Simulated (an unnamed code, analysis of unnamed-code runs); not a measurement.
# Charge state −1 of V_La in La2O3 (P-3m1)

Wanted: the geometry of V_La at charge −1 in La2O3 (P-3m1), and the states that it brings. We take a cell of 90 host atoms with 1 La taken out.

Program: the unnamed code. Level of theory: plane-wave PAW DFT, PBE; relaxation and single points of a defect supercell at fixed charge in a uniform background. Results are calculated unless marked as measured.

### 1. The starting structure

The cell holds 89 atoms: 35 La and 54 O. Its edges and angles: a = 11.822 Å, b = 11.822 Å, c = 12.376 Å, α = 90.0°, β = 90.0°, γ = 120.0°. It derives from La2O3 (space group P-3m1). Nearest the centre at fractional (0.556, 0.444, 0.376): O34 at 2.37 Å, O73 at 2.37 Å, O43 at 2.37 Å, O42 at 2.46 Å, O79 at 2.74 Å, O89 at 2.74 Å, O49 at 2.74 Å, O47 at 3.73 Å. The cell carries charge −1.

Structure file:

```xyz
89
Lattice="11.8217 0.0000 0.0000 -5.9109 10.2379 0.0000 0.0000 0.0000 12.3757" Properties=species:S:1:pos:R:3 pbc="T T T"
La    1.9703    1.1375    4.6572
La    0.0000    2.2751    1.5307
O     1.9703    1.1375    2.1948
O     0.0000    2.2751    3.9931
O     0.0000    0.0000    0.0000
La    1.9703    1.1375   10.8450
La    0.0000    2.2751    7.7186
O     1.9703    1.1375    8.3826
O     0.0000    2.2751   10.1810
O     0.0000    0.0000    6.1879
La    0.0000    4.5502    4.6572
La   -1.9703    5.6877    1.5307
O     0.0000    4.5502    2.1948
O    -1.9703    5.6877    3.9931
O    -1.9703    3.4126    0.0000
La    0.0000    4.5502   10.8450
La   -1.9703    5.6877    7.7186
O     0.0000    4.5502    8.3826
O    -1.9703    5.6877   10.1810
O    -1.9703    3.4126    6.1879
La   -1.9703    7.9628    4.6572
La   -3.9406    9.1004    1.5307
O    -1.9703    7.9628    2.1948
O    -3.9406    9.1004    3.9931
O    -3.9406    6.8253    0.0000
La   -1.9703    7.9628   10.8450
La   -3.9406    9.1004    7.7186
O    -1.9703    7.9628    8.3826
O    -3.9406    9.1004   10.1810
O    -3.9406    6.8253    6.1879
La    5.9109    1.1375    4.6572
La    3.9406    2.2751    1.5307
O     5.9109    1.1375    2.1948
O     3.9406    2.2751    3.9931
O     3.9406    0.0000    0.0000
La    5.9109    1.1375   10.8450
La    3.9406    2.2751    7.7186
O     5.9109    1.1375    8.3826
O     3.9406    2.2751   10.1810
O     3.9406    0.0000    6.1879
La    1.9703    5.6877    1.5307
O     3.9406    4.5502    2.1948
O     1.9703    5.6877    3.9931
O     1.9703    3.4126    0.0000
La    3.9406    4.5502   10.8450
La    1.9703    5.6877    7.7186
O     3.9406    4.5502    8.3826
O     1.9703    5.6877   10.1810
O     1.9703    3.4126    6.1879
La    1.9703    7.9628    4.6572
La    0.0000    9.1004    1.5307
O     1.9703    7.9628    2.1948
O     0.0000    9.1004    3.9931
O     0.0000    6.8253    0.0000
La    1.9703    7.9628   10.8450
La    0.0000    9.1004    7.7186
O     1.9703    7.9628    8.3826
O     0.0000    9.1004   10.1810
O     0.0000    6.8253    6.1879
La    9.8514    1.1375    4.6572
La    7.8811    2.2751    1.5307
O     9.8514    1.1375    2.1948
O     7.8811    2.2751    3.9931
O     7.8811    0.0000    0.0000
La    9.8514    1.1375   10.8450
La    7.8811    2.2751    7.7186
O     9.8514    1.1375    8.3826
O     7.8811    2.2751   10.1810
O     7.8811    0.0000    6.1879
La    7.8811    4.5502    4.6572
La    5.9109    5.6877    1.5307
O     7.8811    4.5502    2.1948
O     5.9109    5.6877    3.9931
O     5.9109    3.4126    0.0000
La    7.8811    4.5502   10.8450
La    5.9109    5.6877    7.7186
O     7.8811    4.5502    8.3826
O     5.9109    5.6877   10.1810
O     5.9109    3.4126    6.1879
La    5.9109    7.9628    4.6572
La    3.9406    9.1004    1.5307
O     5.9109    7.9628    2.1948
O     3.9406    9.1004    3.9931
O     3.9406    6.8253    0.0000
La    5.9109    7.9628   10.8450
La    3.9406    9.1004    7.7186
O     5.9109    7.9628    8.3826
O     3.9406    9.1004   10.1810
O     3.9406    6.8253    6.1879
```

Known beforehand: the electronic dielectric constant, (4.91, 4.91, 4.84), and the static one, (26.30, 26.30, 27.07), from a response run on this crystal (DFPT, PBEsol) at that run's own cell.

The cell's shortest repeat is 11.8 Å.

Spin is on, and the cell's moment is fixed at 2 μB.

### 2. Relaxation, PBE

Each atom starts 0.05 Å or so off its site in a random direction: a symmetric start keeps its symmetry, and would miss off-centre moves and Jahn–Teller distortions. Forces are taken at the zone centre alone. The cell holds 1 electron more than the neutral one, with a uniform background that keeps it neutral on the whole. The moment is locked at 2 μB to get this spin state; other moments, where tried, are runs of their own.

Contents of qm1_M2.relax_smeared/input.yaml:

```yaml
crystal:
  lattice:
    - [3.94057268, -3.0e-08, 0.0]
    - [-1.97028632, 3.41263606, 0.0]
    - [0.0, 0.0, 6.1878595]
  atoms:
    - { symbol: La, position: [0.66666667, 0.33333333, 0.75262921] }
    - { symbol: La, position: [0.33333333, 0.66666667, 0.24737079] }
    - { symbol: O, position: [0.66666667, 0.33333333, 0.35468773] }
    - { symbol: O, position: [0.33333333, 0.66666667, 0.64531227] }
    - { symbol: O, position: [0.0, 0.0, 0.0] }
  supercell: [3, 3, 2]
  defects: [{ vacancy: 40 }]
total_charge: -1
basis:
  ecutwfc: 420
  xc_grid: 2
hamiltonian:
  xc: pbe
  pseudopotentials: { kind: paw, paw: { folder: soft_1 } }
kpoints:
  mp_grid: { grid: [1, 1, 1] }
magnetization:
  spin_polarized: true
  initial_magnetization: 2
  spin_locking: { lock_magnetization: hard }
scf:
  occupations: { method: fermi_dirac, width: 0.01 }
  max_iter: 80
output:
  forces: true
  charged_corrections: { epsilon: [4.91, 4.91, 4.84], static_epsilon: [26.3, 26.3, 27.07] }
relax:
  f_tol: 0.01
  max_steps: 80
  random_displacement: { amplitude: 0.05, seed: 3940 }
checkpoint:
  write: "../qm1_M2.relax_smeared.run"
  compress: false
  write_wavefunctions: true
  write_every: 100000
```

Started as:

```
> dft run input.yaml --threads 4 --pin off --max-ram 11304MiB --backend cpu --events-out ev --progress --plain --runs-dir out
```

Numbers of over 12 decimals in the logs are rounded to 6 here.

Log:

```text
[... repeated set-up lines and file paths are left out, and long positions are rounded to six places ...]
Engine: dft, aarch64-unknown-linux-gnu
Pseudopotentials: kind: paw
Pseudopotential: La, paw, valence charge 11, recommended cutoff 420 eV (normal), soft_1/La.paw
Pseudopotential: O, paw, valence charge 6, recommended cutoff 420 eV (normal), soft_1/O.paw
Functional definition: PBE
  parameter kappa = 0.804
  parameter beta = 0.066725
  exchange = pbe_x(kappa = kappa, mu = beta*pi^2/3)
  correlation = pbe_c(beta = beta)
Crystal: 89 atoms, lattice volume = 1497.829 Å³
Basis set: ecut = 420 eV, 29333 PW (Γ), exchange–correlation on 160×160×180 points (8 copies of the dense FFT grid, shifted against one another)
Bands: 445, of which v1, the nominal top of the filled ones, is band 355 counted from 1 (354 counted from 0)
Symmetry: 1 space group operations
k-points: 1
Non-local potential: La, projectors of the file, l = 0: 3, l = 1: 2, l = 2: 2, l = 3: 3
Non-local potential: O, projectors of the file, l = 0: 2, l = 1: 2, l = 2: 1
PAW form: soft (Blöchl's): semilocal exchange-correlation on the pseudo side does not see the compensation charge
PAW one-centre angular grid: La, 590 points (default); XC on 64 Gauss nodes
PAW one-centre angular grid: O, 110 points (default); XC on 64 Gauss nodes
Initial density: superposition of atomic densities (chi_scale 0.1, normalization cell, long waves kept (reshape's long-wave potential 0.43 eV rms))
Starting moments: Σ|m| = 2 μB on 89 of 89 sites
Initial wavefunctions: pseudopotential atomic-orbital guess
Functional: x = pbe(κ = 0.804, μ = 0.219515), c = pbe(β = 0.066725)
SCF iter   1: F=—  HF=-249563.845126 eV  |F-HF|=—  |Δ(HF+E_count)|=         —  Δρ=4.05e-2 (↑3.61e-2 ↓4.05e-2)  dr2=1.11e2  dr2_m=3.71e-1  M=2.000 μB ∫|m|=2.108 μB  β_m=0.30  ethr=3.10e-3  ⟨swp⟩=5.0  Hψ=3670  notcnv=0
preconditioner: auto → Kerker (q_TF=auto, 2.409 Å⁻¹)  [metal: Δε(μ)=0.018 eV  Ē_g=11.233 eV  σ=0.010 eV  W_gap=0.42  n_scr=362 (ndim 8)  ℏωp=24.3 eV  f_vac=0.002  D(μ)=41.10/eV (n_scr^D=290)]
spin=Collinear: Kerker preconditioning applied to the charge; magnetization (m = ρ↑ − ρ↓) channel mixes plain (no charge-response kernel on spin).
SCF iter   2: F=—  HF=-249552.492243 eV  |F-HF|=—  |Δ(HF+E_count)|=    1.14e1  Δρ=1.80e-2 (↑1.54e-2 ↓1.80e-2)  dr2=2.44e1  dr2_m=4.27e-1  M=2.000 μB ∫|m|=2.147 μB  β_m=0.36  ethr=3.10e-3  ⟨swp⟩=5.0  Hψ=1722  notcnv=0  defer=157
SCF iter   3: F=—  HF=-249551.779155 eV  |F-HF|=—  |Δ(HF+E_count)|=   7.13e-1  Δρ=1.94e-2 (↑1.06e-2 ↓1.94e-2)  dr2=1.97e1  dr2_m=7.67e-1  M=2.000 μB ∫|m|=2.295 μB  β_m=0.45  ethr=3.10e-3  ⟨swp⟩=5.5  Hψ=1150  notcnv=0  defer=159
SCF iter   4: F=—  HF=-249552.423725 eV  |F-HF|=—  |Δ(HF+E_count)|=   6.45e-1  Δρ=2.14e-2 (↑1.01e-2 ↓2.14e-2)  dr2=1.89e1  dr2_m=6.87e-1  M=2.000 μB ∫|m|=2.291 μB  β_m=0.40  ethr=2.77e-3  ⟨swp⟩=5.0  Hψ=1521  notcnv=0  defer=163
SCF iter   5: F=—  HF=-249550.867108 eV  |F-HF|=—  |Δ(HF+E_count)|=    1.56e0  Δρ=1.66e-2 (↑3.67e-3 ↓1.66e-2)  dr2=7.24e0  dr2_m=7.43e-1  M=2.000 μB ∫|m|=2.355 μB  β_m=0.36  ethr=2.66e-3  ⟨swp⟩=7.0  Hψ=1033  notcnv=0  defer=164
SCF iter   6: F=—  HF=-249550.596648 eV  |F-HF|=—  |Δ(HF+E_count)|=   2.70e-1  Δρ=1.27e-2 (↑2.70e-3 ↓1.27e-2)  dr2=4.55e0  dr2_m=4.92e-1  M=2.000 μB ∫|m|=2.333 μB  β_m=0.40  ethr=1.02e-3  ⟨swp⟩=4.5  Hψ=1331  notcnv=0  defer=164
SCF iter   7: F=—  HF=-249550.534600 eV  |F-HF|=—  |Δ(HF+E_count)|=   6.20e-2  Δρ=7.31e-3 (↑2.70e-3 ↓7.31e-3)  dr2=1.58e0  dr2_m=1.44e-1  M=2.000 μB ∫|m|=2.290 μB  β_m=0.38  ethr=6.41e-4  ⟨swp⟩=4.0  Hψ=1057  notcnv=0  defer=163
SCF iter   8: F=—  HF=-249550.530382 eV  |F-HF|=—  |Δ(HF+E_count)|=   4.22e-3  Δρ=5.72e-3 (↑1.64e-3 ↓5.72e-3)  dr2=7.99e-1  dr2_m=9.46e-2  M=2.000 μB ∫|m|=2.269 μB  β_m=0.39  ethr=2.23e-4  ⟨swp⟩=4.5  Hψ=1600  notcnv=0  defer=164
SCF iter   9: F=—  HF=-249550.615542 eV  |F-HF|=—  |Δ(HF+E_count)|=   8.52e-2  Δρ=7.58e-3 (↑1.19e-3 ↓7.58e-3)  dr2=1.51e0  dr2_m=1.65e-1  M=2.000 μB ∫|m|=2.290 μB  β_m=0.30  ethr=1.13e-4  ⟨swp⟩=6.0  Hψ=1308  notcnv=0  defer=164
SCF iter  10: F=—  HF=-249550.600052 eV  |F-HF|=—  |Δ(HF+E_count)|=   1.55e-2  Δρ=2.67e-3 (↑6.93e-4 ↓2.67e-3)  dr2=1.91e-1  dr2_m=2.01e-2  M=2.000 μB ∫|m|=2.265 μB  β_m=0.37  ethr=1.13e-4  ⟨swp⟩=3.5  Hψ=773  notcnv=0  defer=163
SCF iter  11: F=—  HF=-249550.624571 eV  |F-HF|=—  |Δ(HF+E_count)|=   2.45e-2  Δρ=1.95e-3 (↑4.04e-4 ↓1.95e-3)  dr2=9.31e-2  dr2_m=1.09e-2  M=2.000 μB ∫|m|=2.262 μB  β_m=0.31  ethr=2.70e-5  ⟨swp⟩=5.5  Hψ=811  notcnv=0  defer=163
SCF iter  12: F=—  HF=-249550.630872 eV  |F-HF|=—  |Δ(HF+E_count)|=   6.30e-3  Δρ=7.07e-4 (↑2.85e-4 ↓7.07e-4)  dr2=1.50e-2  dr2_m=1.30e-3  M=2.000 μB ∫|m|=2.260 μB  β_m=0.34  ethr=1.31e-5  ⟨swp⟩=5.0  Hψ=872  notcnv=0  defer=163
SCF iter  13: F=—  HF=-249550.636048 eV  |F-HF|=—  |Δ(HF+E_count)|=   5.18e-3  Δρ=8.30e-4 (↑1.70e-4 ↓8.30e-4)  dr2=1.62e-2  dr2_m=2.24e-3  M=2.000 μB ∫|m|=2.261 μB  β_m=0.38  ethr=2.11e-6  ⟨swp⟩=3.0  Hψ=1046  notcnv=0  defer=163
SCF iter  14: F=—  HF=-249550.638296 eV  |F-HF|=—  |Δ(HF+E_count)|=   2.25e-3  Δρ=5.09e-4 (↑9.69e-5 ↓5.09e-4)  dr2=6.21e-3  dr2_m=8.17e-4  M=2.000 μB ∫|m|=2.258 μB  β_m=0.32  ethr=2.11e-6  ⟨swp⟩=2.0  Hψ=825  notcnv=0  defer=163
SCF iter  15: F=—  HF=-249550.639051 eV  |F-HF|=—  |Δ(HF+E_count)|=   7.55e-4  Δρ=4.33e-4 (↑8.51e-5 ↓4.33e-4)  dr2=4.98e-3  dr2_m=5.14e-4  M=2.000 μB ∫|m|=2.259 μB  β_m=0.24  ethr=8.75e-7  ⟨swp⟩=2.0  Hψ=809  notcnv=0  defer=163
SCF iter  16: F=—  HF=-249550.639206 eV  |F-HF|=—  |Δ(HF+E_count)|=   1.55e-4  Δρ=1.76e-4 (↑4.91e-5 ↓1.76e-4)  dr2=8.45e-4  dr2_m=8.65e-5  M=2.000 μB ∫|m|=2.258 μB  β_m=0.55  ethr=7.01e-7  ⟨swp⟩=1.0  Hψ=727  notcnv=0  defer=163
SCF iter  17: F=—  HF=-249550.640575 eV  |F-HF|=—  |Δ(HF+E_count)|=   1.37e-3  Δρ=1.59e-4 (↑2.45e-5 ↓1.59e-4)  dr2=5.85e-4  dr2_m=8.05e-5  M=2.000 μB ∫|m|=2.258 μB  β_m=0.53  ethr=1.19e-7  ⟨swp⟩=2.0  Hψ=998  notcnv=0  defer=163
SCF iter  18: F=—  HF=-249550.640630 eV  |F-HF|=—  |Δ(HF+E_count)|=   5.44e-5  Δρ=1.32e-4 (↑2.19e-5 ↓1.32e-4)  dr2=4.00e-4  dr2_m=5.05e-5  M=2.000 μB ∫|m|=2.257 μB  β_m=0.38  ethr=8.24e-8  ⟨swp⟩=2.0  Hψ=825  notcnv=0  defer=163
SCF iter  19: F=—  HF=-249550.640629 eV  |F-HF|=—  |Δ(HF+E_count)|=   4.07e-7  Δρ=8.37e-5 (↑1.18e-5 ↓8.37e-5)  dr2=1.54e-4  dr2_m=2.12e-5  M=2.000 μB ∫|m|=2.257 μB  β_m=0.28  ethr=5.63e-8  ⟨swp⟩=2.0  Hψ=760  notcnv=0  defer=163
SCF iter  20: F=—  HF=-249550.640628 eV  |F-HF|=—  |Δ(HF+E_count)|=   1.10e-6  Δρ=2.70e-5 (↑8.22e-6 ↓2.70e-5)  dr2=1.70e-5  dr2_m=2.06e-6  M=2.000 μB ∫|m|=2.257 μB  β_m=0.38  ethr=2.17e-8  ⟨swp⟩=1.0  Hψ=727  notcnv=0  defer=163
[...]
SCF iter   7: F=—  HF=-249553.557347 eV  |F-HF|=—  |Δ(HF+E_count)|=   4.36e-7  Δρ=7.41e-6 (↑5.37e-6 ↓7.41e-6)  dr2=2.57e-6  dr2_m=1.03e-7  M=2.000 μB ∫|m|=2.291 μB  β_m=0.35  ethr=9.92e-10  ⟨swp⟩=2.0  Hψ=752  notcnv=0  defer=162
SCF iter   8: F=—  HF=-249553.557347 eV  |F-HF|=—  |Δ(HF+E_count)|=   3.30e-7  Δρ=1.19e-5 (↑2.95e-6 ↓1.19e-5)  dr2=4.05e-6  dr2_m=3.98e-7  M=2.000 μB ∫|m|=2.291 μB  β_m=0.29  ethr=3.62e-10  ⟨swp⟩=2.0  Hψ=1098  notcnv=0  defer=162
SCF iter   9: F=—  HF=-249553.557347 eV  |F-HF|=—  |Δ(HF+E_count)|=   1.15e-8  Δρ=8.73e-6 (↑1.85e-6 ↓8.73e-6)  dr2=2.08e-6  dr2_m=2.21e-7  M=2.000 μB ∫|m|=2.291 μB  β_m=0.23  ethr=3.62e-10  ⟨swp⟩=2.0  Hψ=1062  notcnv=0  defer=162
SCF iter  10: F=—  HF=-249553.557347 eV  |F-HF|=—  |Δ(HF+E_count)|=   5.65e-9  Δρ=2.59e-6 (↑1.18e-6 ↓2.59e-6)  dr2=2.02e-7  dr2_m=1.87e-8  M=2.000 μB ∫|m|=2.291 μB  β_m=0.35  ethr=2.93e-10  ⟨swp⟩=1.0  Hψ=728  notcnv=0  defer=162
iter 11 did not close the SCF: its close was put off for a magnetic moment that had not settled (scf_convergence_deferred on its scf_iter line)
SCF iter  11: F=-249553.557347 eV  HF=-249553.557347 eV  |F-HF|=1.09e-8  |Δ(HF+E_count)|=   4.46e-8  Δρ=1.38e-6 (↑7.12e-7 ↓1.38e-6)  dr2=6.77e-8  dr2_m=5.18e-9  M=2.000 μB ∫|m|=2.291 μB  β_m=0.48  ethr=1.41e-11  ⟨swp⟩=3.0  Hψ=2250  notcnv=0
SCF iter  12: F=—  HF=-249553.557347 eV  |F-HF|=—  |Δ(HF+E_count)|=   4.38e-8  Δρ=4.20e-6 (↑5.01e-7 ↓4.20e-6)  dr2=5.29e-7  dr2_m=5.15e-8  M=2.000 μB ∫|m|=2.291 μB  β_m=0.30  ethr=9.54e-12  ⟨swp⟩=2.0  Hψ=1300  notcnv=0  defer=162  recentre
iter 13 did not close the SCF: its close was put off for a magnetic moment that had not settled (scf_convergence_deferred on its scf_iter line)
SCF iter  13: F=-249553.557347 eV  HF=-249553.557347 eV  |F-HF|=2.27e-9  |Δ(HF+E_count)|=   1.59e-8  Δρ=5.36e-7 (↑2.14e-7 ↓5.36e-7)  dr2=1.03e-8  dr2_m=8.11e-10  M=2.000 μB ∫|m|=2.291 μB  β_m=0.36  ethr=9.54e-12  ⟨swp⟩=2.0  Hψ=2224  notcnv=0
iter 14 did not close the SCF: its close was put off for a magnetic moment that had not settled (scf_convergence_deferred on its scf_iter line)
SCF iter  14: F=-249553.557347 eV  HF=-249553.557347 eV  |F-HF|=2.30e-8  |Δ(HF+E_count)|=   2.74e-9  Δρ=1.04e-6 (↑2.01e-7 ↓1.04e-6)  dr2=3.09e-8  dr2_m=3.08e-9  M=2.000 μB ∫|m|=2.291 μB  β_m=0.27  ethr=1.46e-12  ⟨swp⟩=1.0  Hψ=2197  notcnv=0  recentre
SCF iter  15: F=-249553.557347 eV  HF=-249553.557347 eV  |F-HF|=3.49e-10  |Δ(HF+E_count)|=    0.00e0  Δρ=2.86e-7 (↑1.33e-7 ↓2.86e-7)  dr2=3.42e-9  dr2_m=2.53e-10  M=2.000 μB ∫|m|=2.291 μB  ethr=1.46e-12  ⟨swp⟩=1.0  Hψ=1979  notcnv=0
SCF 10 converged in 15 iterations: F = -249553.557347 eV  dr2 = 3.42e-9
relax step  10: F+E_penalty+E_count = -249553.55734724 eV  Δ(F+E_penalty+E_count) = -2.136e-4 eV  max|allowed force component| = 5.542e-3 eV/Å  Δτ_max = 0.0049 Å  (15 SCF iters, accepted)
NSCF: frozen V_eff on 1 k-points
the band table was solved once a step of the walk had ended and its energy, with any forces and stress, was formed, with the checks that follow a solve (4762 applications of the Hamiltonian). They found nothing against the state; [...]
SCF converged after 15 iterations
Stability checked in part: among states of this total moment the steps that led to this state did not find it unstable. No probe was made; neither looks for a lower state of another moment (fixed_total_moment; see scf.lower_state_search)
Magnetization: 2.0000 μB (356.0000 up, 354.0000 down)
Absolute magnetization: 2.2966 μB (∫|ρ↑−ρ↓|, with the PAW one-centre terms)
Spin contamination: 0.0039 ħ² per cell (⟨S²⟩ above its minimum at these occupations)
Per-site moments (μB) at R_I (Å): [(-0.000182049, 0.947758), (0.00214358, 0.972726), (0.020941, 0.969589), [... 86 left out ...]
Free energy (F): -249553.557347 eV
Harris-Foulkes:  -249553.557347 eV  (|F-HF|=3.49e-10)
Internal energy: -249553.546451 eV  (E = F + TS)
E sigma→0 (E₀):  -249553.551899 eV
Entropy (-TS):   -0.010896 eV (-0.122 meV/atom)
Fermi energy:    9.081995 (↑ 10.967791, ↓ 9.081994) eV
--- Per-component energies (eV) ---
  E_band       = -550.550840
  E_kinetic    = 15670.236255
  E_local      = -28838.433821  (includes V_loc(G=0)·N_el)
  E_nonlocal   = 5879.135055
  E_hartree    = 10860.395688
  E_xc         = -8934.304633
  E_vxc        = -10094.660058  (∫ρ·V_xc dr)
  E_paw        = -198361.813458  (= ΣΔE_a)
  E_vpaw       = -4887.659720  (= ΣTr[D̂ρ^β])
  E_aug_tail   = 0.040750  (compensation charges beyond the density's cutoff)
  E_ewald      = -45828.802286
  E_smearing   = -0.010896  (= −TS)
  E_closure    = -0.000000  (closes the sum)
  E_deformation_potential = -19.718287  (in the stress; not in F)
  Σ components = -249553.557347   (vs F -249553.557347, Δ=0.00e0)
--- Forces (eV/Å), atoms counted from 1 ---
  atom   1  La    -0.00190751    -0.00230774     0.00096587
  atom   2  La     0.00003252    -0.00083752    -0.00206123
  [... 31 atoms left out ...]
  atom  34  O     -0.00040727     0.00247190     0.00279427
  [... 2 atoms left out ...]
  atom  37  La     0.00031653     0.00166181     0.00514041
  [... 4 atoms left out ...]
  atom  42  O     -0.00082941     0.00088205    -0.00007362
  atom  43  O      0.00255073    -0.00143397     0.00201384
  [... 3 atoms left out ...]
  atom  47  O     -0.00011391    -0.00037240    -0.00205079
  [... 1 atom left out ...]
  atom  49  O     -0.00365376    -0.00136705     0.00078692
  [... 23 atoms left out ...]
  atom  73  O     -0.00238686    -0.00106726     0.00232831
  [... 2 atoms left out ...]
  atom  76  La    -0.00075633    -0.00113349     0.00514586
  [... 2 atoms left out ...]
  atom  79  O      0.00220455    -0.00080525    -0.00058498
  [... 9 atoms left out ...]
  atom  89  O     -0.00009430     0.00356661     0.00124418
  max |Σ_I F_I| component: 3.52e-5 eV/Å
--- Charged-cell corrections in eV (Makov–Payne, q = -1.000 e, ε = [26.300, 26.300, 27.070]) ---
  F (periodic)     = -249553.557347  (uncorrected; the corrections below are reported, never added to it)
  E_corr1          = +0.067539  (monopole, q²α_M/2ε̄L, of the cell on which ε is isotropic)
  F Makov-Payne    = -249553.489808  (F + E_corr1; no measured alignment; for a localised charge, not one spread in a band: unchecked)
  no potential alignment in this run, which stands beside a crystal: run the host's input off dft write-host-input, and read the two finished runs by dft place-levels (neither reads a slab, a wire or a sheet, whose cell leaves a vacuum)
--- Band table (eV) ---
  k-point 0 ↑: bands = ["-20.8292", "-20.7735", "-20.7272", "-20.7272", [... 437 left out ...] "14.2326", "14.2361", "14.2410", "14.2410"]
  k-point 0 ↓: bands = ["-20.8289", "-20.7733", "-20.7280", "-20.7279", [... 437 left out ...] "14.2335", "14.2368", "14.2416", "14.2416"]
--- Relaxed structure (10 steps of the walk, 10 accepted, 0 SCFs on fresh bases) ---
  F+E_penalty+E_count = -249553.55734724 eV   max|allowed force component| = 5.542e-3 eV/Å
  atoms:
    - { symbol: La, position: [0.226010, 0.114675, 0.375705] }
    - { symbol: La, position: [0.109105, 0.221543, 0.121713] }
    [... 31 atoms left out ...]
    - { symbol: O, position: [0.438076, 0.209389, 0.315927] }
    [... 2 atoms left out ...]
    - { symbol: La, position: [0.445739, 0.224774, 0.622377] }
    [... 4 atoms left out ...]
    - { symbol: O, position: [0.555833, 0.444883, 0.100484] }
    - { symbol: O, position: [0.438064, 0.562636, 0.315912] }
    [... 3 atoms left out ...]
    - { symbol: O, position: [0.555826, 0.444924, 0.673927] }
    [... 1 atom left out ...]
    - { symbol: O, position: [0.306751, 0.320325, 0.511753] }
    [... 23 atoms left out ...]
    - { symbol: O, position: [0.791332, 0.562637, 0.315920] }
    [... 2 atoms left out ...]
    - { symbol: La, position: [0.775970, 0.554995, 0.622382] }
    [... 2 atoms left out ...]
    - { symbol: O, position: [0.680343, 0.320323, 0.511767] }
    [... 9 atoms left out ...]
    - { symbol: O, position: [0.680376, 0.693981, 0.511737] }
```

It took 11 min on 4 threads of Arm Neoverse V1, shared host; peak memory 4 GiB.

Step by step:

| step | energy less that of the first step (eV) | largest force component (eV/Å) |
| --- | --- | --- |
| 1 | 0.0000 | 1.9567 |
| 2 | -2.0945 | 0.5655 |
| 3 | -2.6676 | 0.3734 |
| 4 | -2.8014 | 0.2242 |
| 5 | -2.8611 | 0.1332 |
| 6 | -2.8939 | 0.0843 |
| 7 | -2.9054 | 0.0813 |
| 8 | -2.9150 | 0.0311 |
| 9 | -2.9165 | 0.0159 |
| 10 | -2.9167 | 0.0055 |

The atoms that moved most (Å, from the sites as typed, ahead of the random displacement, the mean shift of all atoms taken out):

| atom | dx | dy | dz | length |
| --- | --- | --- | --- | --- |
| O42 | 0.000 | 0.000 | -0.948 | 0.948 |
| O79 | 0.238 | -0.138 | 0.149 | 0.313 |
| O89 | 0.000 | 0.275 | 0.149 | 0.313 |
| O49 | -0.238 | -0.138 | 0.149 | 0.313 |
| O84 | 0.000 | 0.299 | -0.090 | 0.313 |
| O44 | -0.259 | -0.149 | -0.090 | 0.312 |
| O74 | 0.259 | -0.150 | -0.089 | 0.312 |
| O73 | 0.118 | 0.068 | -0.080 | 0.158 |

The largest force component ends at 0.0055 eV/Å, within the tolerance of 0.01 eV/Å. The energy fell by 2.92 eV, counted from the randomly displaced start.

The atoms nearest to the centre after the run:

| atom | distance (Å) |
| --- | --- |
| O34 | 2.520 |
| O43 | 2.526 |
| O73 | 2.527 |
| O49 | 3.049 |
| O79 | 3.050 |
| O89 | 3.055 |
| O42 | 3.414 |
| O47 | 3.683 |

(Part 1 of 2 ends here.)

[Logs are printed without paths, hosts, clocks, repeated set-up lines and the standing remarks that a program may print on its own settings, such as how far it seeks lower states.]

[Hosts, paths, dates, database ids (printed as entryN), source tags and the programs' standing remarks are cut or masked in the printed files.]

[A defect's name tells the site on which it was built; relaxed atoms can leave that site.]

[For some hosts the program warned that the k-mesh of the response run may be too coarse for force constants and the static dielectric constant; such warnings are not shown here.]
